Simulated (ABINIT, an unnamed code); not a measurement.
# Excitons of CaH2O2 (C2): kernels and approximations, part 3 of 3

Aim: the absorption spectrum of CaH2O2 (C2) with electron-hole interaction, and what each part of the kernel does.

ABINIT 10.8.3 and the unnamed code; LDA and many-body steps on it, plane waves. Known limits of the many-body steps: not at the basis limit; coarse k mesh; bindings not settled in the k mesh.

So far. Step 7 (Beyond Tamm-Dancoff): The lowest state lies at 5.340 eV, 1.306 eV under the direct gap. Step 8 (Dielectric constant by perturbation theory): The field response gives a mean ε∞ of 2.72, which the model screening below takes as its input.

## (10) Empty states on the mesh, 6×6×4 mesh, 29 bands

This step: DFT, LDA, plane waves, norm-conserving pseudopotentials.

The input, run.abi:

```
acell 3*1.0 Angstrom
rprim 
  3.158491000000 -1.795717000000 0.000000000000
  3.158491000000 1.795717000000 -0.000000000000
  -0.632559000000 -0.000000000000 4.971124000000
ntypat 3
znucl 20 1 8
natom 5
typat 1 2 2 3 3
xred 
  0.945035000000 0.054965000000 0.000000000000
  0.146910000000 0.430865000000 0.583473000000
  0.569135000000 0.853090000000 0.416527000000
  0.254064000000 0.361237000000 0.769702000000
  0.638763000000 0.745936000000 0.230298000000
pp_dirpath "pseudos"
pseudos "Ca.upf, H.upf, O.upf"
ecut 36
ngkpt 6 6 4
nshiftk 1
shiftk 0.11 0.21 0.31
kptopt 3
chksymbreak 0
iscf -2
irdden 1
istwfk *1
nband 29
nbdbuf 4
tolwfr 1e-09
nstep 60
prtvol 0
indata_prefix "in"
outdata_prefix "out"
tmpdata_prefix "tmp"
```

On the command line:

```bash
OMP_NUM_THREADS=1 mpirun -n 4 abinit run.abi > log
```

Numbers of over 12 decimals in the logs are rounded to 6 here.

Log:

```text
.Version 10.8.3 of ABINIT. v10.8.2 released Aug 2026.

 Symmetries : space group C2 (#  5); Bravais mC (1-face-center monocl.)
[... echo of the input left out ...]
== DATASET  1 ==================================================================
-   mpi_nproc: 4, omp_nthreads: 1 (-1 if OMP is not activated)

--- !DatasetInfo
iteration_state: {dtset: 1, }
dimensions: {natom: 5, nkpt: 144, mband: 29, nsppol: 1, nspinor: 1, nspden: 1, mpw: 3947, }
cutoff_energies: {ecut:  36.0, pawecutdg:  -1.0, }
[...]
-0.02017   -0.01808    0.01233    0.01324    0.16429    0.29112    0.29496    0.30320
   0.33239    0.36498    0.37199    0.46311    0.54862    0.58101    0.58403    0.63040
   0.66831    0.69776    0.73976    0.77927    0.81132
 prteigrs : prtvol=0 or 1, do not print more k-points.

== END DATASET(S) ==============================================================
================================================================================

 -outvars: echo values of variables after computation  --------
            nband          29
             nkpt         144
          spgroup           5
 [... the other variables as echoed above ...]

 Calculation completed.
```

This step gave:

```yaml
gap: 4.057 eV
k_of_the_valence_top: 0.0183, 0.035, -0.4225
k_of_the_conduction_bottom: 0.0183, 0.035, 0.0775
least_direct_gap: 4.110 eV
k_points_computed: 144
lowest_point_of_the_top_converged_band_above_the_valence_top: 17.09 eV
```

On this mesh the gap is 4.057 eV.

## (11) Denser, shifted k mesh (6×6×4)

This step: Bethe-Salpeter equation on LDA with a scissors shift, plane waves, norm-conserving pseudopotentials.

run.abi: that of step 10 with these lines changed.

```diff
@@ -23,10 +23,23 @@
 chksymbreak 0
-iscf -2
+istwfk *1
+occopt 1
+irdwfk 1
+optdriver 99
+bs_calctype 1
+mbpt_sciss 2.659 eV
+bs_loband 7
+nband 17
+bs_exchange_term 1
+bs_coulomb_term 21
+bs_coupling 0
+bs_algorithm 2
+bs_freq_mesh 0 13 0.1 eV
+zcut 0.15 eV
+ecuteps 3
+ecutwfn 18
+inclvkb 2
+mdf_epsinf 2.72
 irdden 1
-istwfk *1
-nband 29
-nbdbuf 4
-tolwfr 1e-09
-nstep 60
-prtvol 0
+bs_haydock_niter 300
+bs_haydock_tol -0.02 0
 indata_prefix "in"
```

Log:

```text
.Version 10.8.3 of ABINIT. v10.8.2 released Aug 2026.

 Symmetries : space group C2 (#  5); Bravais mC (1-face-center monocl.)
[... echo of the input left out ...]
== DATASET  1 ==================================================================
-   mpi_nproc: 4, omp_nthreads: 1 (-1 if OMP is not activated)

--- !DatasetInfo
iteration_state: {dtset: 1, }
dimensions: {natom: 5, nkpt: 144, mband: 17, nsppol: 1, nspinor: 1, nspden: 1, mpw: 1412, }
cutoff_energies: {ecut:  18.0, pawecutdg:  -1.0, }
[...]
0.1000   2.0784   0.0006   1.8018   0.0002   2.0395   0.0005
   0.2000   2.0790   0.0012   1.8020   0.0005   2.0401   0.0011
[...]
0.8000   2.0914   0.0050   1.8066   0.0018   2.0507   0.0043
   0.9000   2.0949   0.0057   1.8079   0.0021   2.0538   0.0049

== END DATASET(S) ==============================================================
================================================================================

 -outvars: echo values of variables after computation  --------
           etotal      0.0000000000E+00
            nband          17
             nkpt         144
          spgroup           5
 [... the other variables as echoed above ...]

 Calculation completed.
```

This step gave:

```yaml
direct_gap_of_the_transition_levels: 6.769 eV
transitions_in_the_window: 4320
coulomb_term_of_one_mesh_cell: 0.7492 eV
```

## (12) Empty states on the mesh, 6×6×4 mesh, 29 bands

This step: DFT, LDA, plane waves, norm-conserving pseudopotentials.

run.abi: that of step 11 with these lines changed.

```diff
@@ -23,23 +23,10 @@
 chksymbreak 0
+iscf -2
+irdden 1
 istwfk *1
-occopt 1
-irdwfk 1
-optdriver 99
-bs_calctype 1
-mbpt_sciss 2.659 eV
-bs_loband 7
-nband 17
-bs_exchange_term 1
-bs_coulomb_term 21
-bs_coupling 0
-bs_algorithm 2
-bs_freq_mesh 0 13 0.1 eV
-zcut 0.15 eV
-ecuteps 3
-ecutwfn 18
-inclvkb 2
-mdf_epsinf 2.72
-irdden 1
-bs_haydock_niter 300
-bs_haydock_tol -0.02 0
+nband 29
+nbdbuf 4
+tolwfr 1e-09
+nstep 60
+prtvol 0
 indata_prefix "in"
```

Log:

```text
.Version 10.8.3 of ABINIT. v10.8.2 released Aug 2026.

 Symmetries : space group C2 (#  5); Bravais mC (1-face-center monocl.)
[... echo of the input left out ...]
== DATASET  1 ==================================================================
-   mpi_nproc: 4, omp_nthreads: 1 (-1 if OMP is not activated)

--- !DatasetInfo
iteration_state: {dtset: 1, }
dimensions: {natom: 5, nkpt: 144, mband: 29, nsppol: 1, nspinor: 1, nspden: 1, mpw: 3947, }
cutoff_energies: {ecut:  36.0, pawecutdg:  -1.0, }
[...]
-0.02017   -0.01808    0.01233    0.01324    0.16429    0.29112    0.29496    0.30320
   0.33239    0.36498    0.37199    0.46311    0.54862    0.58101    0.58403    0.63040
   0.66831    0.69776    0.73976    0.77927    0.81132
 prteigrs : prtvol=0 or 1, do not print more k-points.

== END DATASET(S) ==============================================================
================================================================================

 -outvars: echo values of variables after computation  --------
            nband          29
             nkpt         144
          spgroup           5
 [... the other variables as echoed above ...]

 Calculation completed.
```

This step gave:

| Item | Value |
| --- | --- |
| gap | 4.057 eV |
| k of the valence top | 0.0183, 0.035, -0.4225 |
| k of the conduction bottom | 0.0183, 0.035, 0.0775 |
| least direct gap | 4.110 eV |
| k points computed | 144 |
| lowest point of the top converged band, above the valence top | 17.09 eV |

On this mesh the gap is 4.057 eV.

## (13) Denser, shifted k mesh (6×6×4)

This step: Bethe-Salpeter equation on LDA with a scissors shift, plane waves, norm-conserving pseudopotentials.

run.abi: that of step 12 with these lines changed.

```diff
@@ -23,10 +23,23 @@
 chksymbreak 0
-iscf -2
+istwfk *1
+occopt 1
+irdwfk 1
+optdriver 99
+bs_calctype 1
+mbpt_sciss 2.659 eV
+bs_loband 7
+nband 17
+bs_exchange_term 1
+bs_coulomb_term 21
+bs_coupling 0
+bs_algorithm 2
+bs_freq_mesh 0 13 0.1 eV
+zcut 0.15 eV
+ecuteps 3
+ecutwfn 18
+inclvkb 2
+mdf_epsinf 2.72
 irdden 1
-istwfk *1
-nband 29
-nbdbuf 4
-tolwfr 1e-09
-nstep 60
-prtvol 0
+bs_haydock_niter 300
+bs_haydock_tol -0.02 0
 indata_prefix "in"
```

Log:

```text
.Version 10.8.3 of ABINIT. v10.8.2 released Aug 2026.

 Symmetries : space group C2 (#  5); Bravais mC (1-face-center monocl.)
[... echo of the input left out ...]
== DATASET  1 ==================================================================
-   mpi_nproc: 4, omp_nthreads: 1 (-1 if OMP is not activated)

--- !DatasetInfo
iteration_state: {dtset: 1, }
dimensions: {natom: 5, nkpt: 144, mband: 17, nsppol: 1, nspinor: 1, nspden: 1, mpw: 1412, }
cutoff_energies: {ecut:  18.0, pawecutdg:  -1.0, }
[...]
0.1000   2.0784   0.0006   1.8018   0.0002   2.0395   0.0005
   0.2000   2.0790   0.0012   1.8020   0.0005   2.0401   0.0011
[...]
0.8000   2.0914   0.0050   1.8066   0.0018   2.0507   0.0043
   0.9000   2.0949   0.0057   1.8079   0.0021   2.0538   0.0049

== END DATASET(S) ==============================================================
================================================================================

 -outvars: echo values of variables after computation  --------
           etotal      0.0000000000E+00
            nband          17
             nkpt         144
          spgroup           5
 [... the other variables as echoed above ...]

 Calculation completed.
```

This step gave:

| Quantity | Value |
| --- | --- |
| direct gap of the transition levels | 6.769 eV |
| transitions in the window | 4320 |
| Coulomb term of one mesh cell | 0.7492 eV |

## (14) Two recursion steps

run.abi: that of step 13 with these lines changed.

```diff
@@ -18,6 +18,6 @@
 ecut 36
-ngkpt 6 6 4
+ngkpt 4 4 2
 nshiftk 1
-shiftk 0.11 0.21 0.31
-kptopt 3
+shiftk 0 0 0
+kptopt 1
 chksymbreak 0
@@ -29,17 +29,15 @@
 mbpt_sciss 2.659 eV
-bs_loband 7
-nband 17
+bs_loband 9
+nband 14
 bs_exchange_term 1
-bs_coulomb_term 21
+bs_coulomb_term 11
 bs_coupling 0
 bs_algorithm 2
-bs_freq_mesh 0 13 0.1 eV
+bs_freq_mesh 0 10 0.1 eV
 zcut 0.15 eV
-ecuteps 3
+ecuteps 3.6
 ecutwfn 18
 inclvkb 2
-mdf_epsinf 2.72
-irdden 1
-bs_haydock_niter 300
-bs_haydock_tol -0.02 0
+irdscr 1
+bs_haydock_niter 2
 indata_prefix "in"
```

Log:

```text
.Version 10.8.3 of ABINIT. v10.8.2 released Aug 2026.

 Symmetries : space group C2 (#  5); Bravais mC (1-face-center monocl.)
[... echo of the input left out ...]
== DATASET  1 ==================================================================
-   mpi_nproc: 4, omp_nthreads: 1 (-1 if OMP is not activated)

--- !DatasetInfo
iteration_state: {dtset: 1, }
dimensions: {natom: 5, nkpt: 14, mband: 14, nsppol: 1, nspinor: 1, nspden: 1, mpw: 1412, }
cutoff_energies: {ecut:  18.0, pawecutdg:  -1.0, }
electrons: {nelect:   2.40000000E+01, charge:   0.00000000E+00, occopt:   1.00000000E+00, tsmear:   1.00000000E-02, }

 Exciton: Calculation of dielectric properties by solving the Bethe-Salpeter equation
 in frequency domain and reciprocal space on a transitions basis set.
 Based on a program developed by L. Reining, V. Olevano, F. Sottile,
 S. Albrecht, and G. Onida. Incorporated in ABINIT by M. Giantomassi.

.Using double precision arithmetic ; gwpc =  8

[... cell and pseudopotentials left out ...]
--------------------------------------------------------------------------------

 ==== K-mesh for the wavefunctions ====
 Number of points in the irreducible wedge :    14
[... list of points left out ...]
 Together with  2 symmetry operations and time-reversal symmetry
 yields    32 points in the full Brillouin Zone.

 ==== Q-mesh for the screening function ====
 Number of points in the irreducible wedge :    14
[... list of points left out ...]
 Together with  2 symmetry operations and time-reversal symmetry
 yields    32 points in the full Brillouin Zone.

 vcoul_init : cutoff-mode = AUXILIARY_FUNCTION
 q-points for optical limit:   1
     1)      0.000010    0.000020    0.000030
 setmesh: FFT mesh size selected  =    20x   20x   25
[...]
q = (  0.937155  0.000000  0.000000) [r.l.u.]
 q = (  0.000000  0.937155  0.000000) [r.l.u.]
 q = (  0.000000  0.000000  1.495112) [r.l.u.]
 q = (  0.949945  0.949945 -0.190248) [r.l.u.]
 q = ( -0.540079  0.540079  0.000000) [r.l.u.]
 q = (  0.000000  0.000000  1.495112) [r.l.u.]
 Number of electrons calculated from density =   23.9800; Expected =   24.0000
 average of density, n =  0.063016
 r_s =    1.5589
 omega_plasma =   24.2148 [eV]

. Writing resonant excitonic Hamiltonian on file out_BSR; file size=   0.00 [Gb].
 Writing KS-RPA macroscopic dielectric function without local fields to file: out_RPA_NLF_MDF
 Writing GW-RPA macroscopic dielectric function without local fields to file: out_GW_NLF_MDF
 WARNING: Haydock algorithm did not converge within   2.00E-02 after 2 iterations.
 WARNING: Haydock algorithm did not converge within   2.00E-02 after 2 iterations.
 WARNING: Haydock algorithm did not converge within   2.00E-02 after 2 iterations.
 WARNING: Haydock algorithm did not converge within   2.00E-02 after 2 iterations.
 WARNING: Haydock algorithm did not converge within   2.00E-02 after 2 iterations.
 WARNING: Haydock algorithm did not converge within   2.00E-02 after 2 iterations.
 Writing EXC Macroscopic dielectric function to file: out_EXC_MDF

 Macroscopic dielectric function:
 omega [eV] <KS_RPA_nlf>  <GW_RPA_nlf>  <BSE>
   0.0000   1.5899   0.0000   1.4147   0.0000   1.5342   0.0000
   0.1000   1.5901   0.0005   1.4148   0.0002   1.5340  -0.0007
   0.2000   1.5906   0.0010   1.4150   0.0003   1.5333  -0.0014
[...]
0.8000   1.6006   0.0041   1.4181   0.0013   1.5166  -0.0080
   0.9000   1.6035   0.0047   1.4190   0.0014   1.5108  -0.0099

== END DATASET(S) ==============================================================
================================================================================

 -outvars: echo values of variables after computation  --------
           etotal      0.0000000000E+00
            nband          14
             nkpt          14
          spgroup           5
 [... the other variables as echoed above ...]

 Calculation completed.
```

The run ended normally, though the input holds a fault or crude settings.

The fault put into this input: two recursion steps.

## (15) The runs together

```
                           run   mesh  transitions  broadening (eV)  direct gap (eV)  lowest state (eV)  binding (eV)  mesh cell's term (eV)  tallest peak (eV)  height
                      excitons  4×4×2          960             0.15            6.646              5.320         1.326                  1.295               6.70    3.39
    triplet (no exchange term)  4×4×2          256             0.15            6.646              5.301         1.346                  1.295                  -       -
           beyond Tamm-Dancoff  4×4×2          256             0.15            6.646              5.340         1.306                  1.295               6.80    2.61
               model screening  4×4×2          960             0.15            6.646                  -             -                  1.237               6.80    3.28
denser, shifted k mesh (6×6×4)  6×6×4         4320             0.15            6.769                  -             -                  0.749               5.80    3.76
denser, shifted k mesh (6×6×4)  6×6×4         4320             0.15            6.769                  -             -                  0.749               5.80    3.76
```

## (16) What came out

| Item | Value |
| --- | --- |
| excitons | lowest state 5.320 eV (not settled in the k mesh) |
| triplet (no exchange term) | lowest state 5.301 eV (not settled in the k mesh) |
| beyond Tamm-Dancoff | lowest state 5.340 eV (not settled in the k mesh) |
| model screening | tallest peak 6.8 eV |
| denser, shifted k mesh (6×6×4) | tallest peak 5.8 eV |
| denser, shifted k mesh (6×6×4) | tallest peak 5.8 eV |

**Reading.** On the 4×4×2 mesh the lowest exciton lies at 5.320 eV, 1.326 eV below the direct gap; one cell of the mesh carries a screened Coulomb term of 1.30 eV by a cubic estimate, rough for this lattice, so this binding is not shown settled. Triplet (no exchange term), against «excitons (4×4×2)»: the lowest state moves by −0.019 eV (keys changed: bs_loband, nband, bs_exchange_term and bs_freq_mesh). Triplets are dark. Beyond Tamm-Dancoff, against «excitons (4×4×2)»: the lowest state moves by +0.020 eV (keys changed: bs_loband, nband, bs_coupling and bs_freq_mesh). Model screening, against «excitons (4×4×2)»: the tallest peak goes from 6.70 eV to 6.80 eV (keys changed: bs_coulomb_term, bs_algorithm, irdscr, mdf_epsinf, irdden, bs_haydock_niter and bs_haydock_tol). Denser, shifted k mesh (6×6×4), against «model screening (4×4×2)»: the tallest peak goes from 6.80 eV to 5.80 eV (keys changed: ngkpt, shiftk, kptopt and ecuteps). Denser, shifted k mesh (6×6×4), against «denser, shifted k mesh (6×6×4)»: the tallest peak stays. For «beyond Tamm-Dancoff» the program prints the energy to 0.01 eV alone, so further digits and smaller shifts mean nothing. A rigid shift treats all transitions alike. In the G0W0 table the openings from the upper filled bands to the empty bands at the same k run from +2.62 to +4.36 eV (median +3.37), where the shift is +2.66 eV, so peaks stand off by such differences. Lines within a few meV of each other can be one level split by numerical noise, or distinct levels. Screening is static and electronic alone, and only transitions inside the band window count. The 4×4×2 mesh is coarse for this cell, which bears on the long-range parts of exchange and screening.

[Paths, hosts, dates, memory and timing lines, banners, echoed tables and standing remarks are left out of the program output.]

[Logs are printed without paths, hosts, clocks, repeated set-up lines and the standing remarks that a program may print on its own settings, such as how far it seeks lower states.]

[Runs of the session that timed out or met a known fault of the program may be left out.]

[Hosts, paths, dates, database ids (printed as entryN), source tags and the programs' standing remarks are cut or masked in the printed files.]

[G0W0 gaps are taken among the corrected bands and points alone; a level outside them can change the order at an edge.]

[Where the unnamed code stands beside ABINIT at settings called matched, ABINIT's density can come from a denser mesh and the files from another edition; pairs whose starting gaps differed by over 0.03 eV were left out, so agreement reads better than it is.]
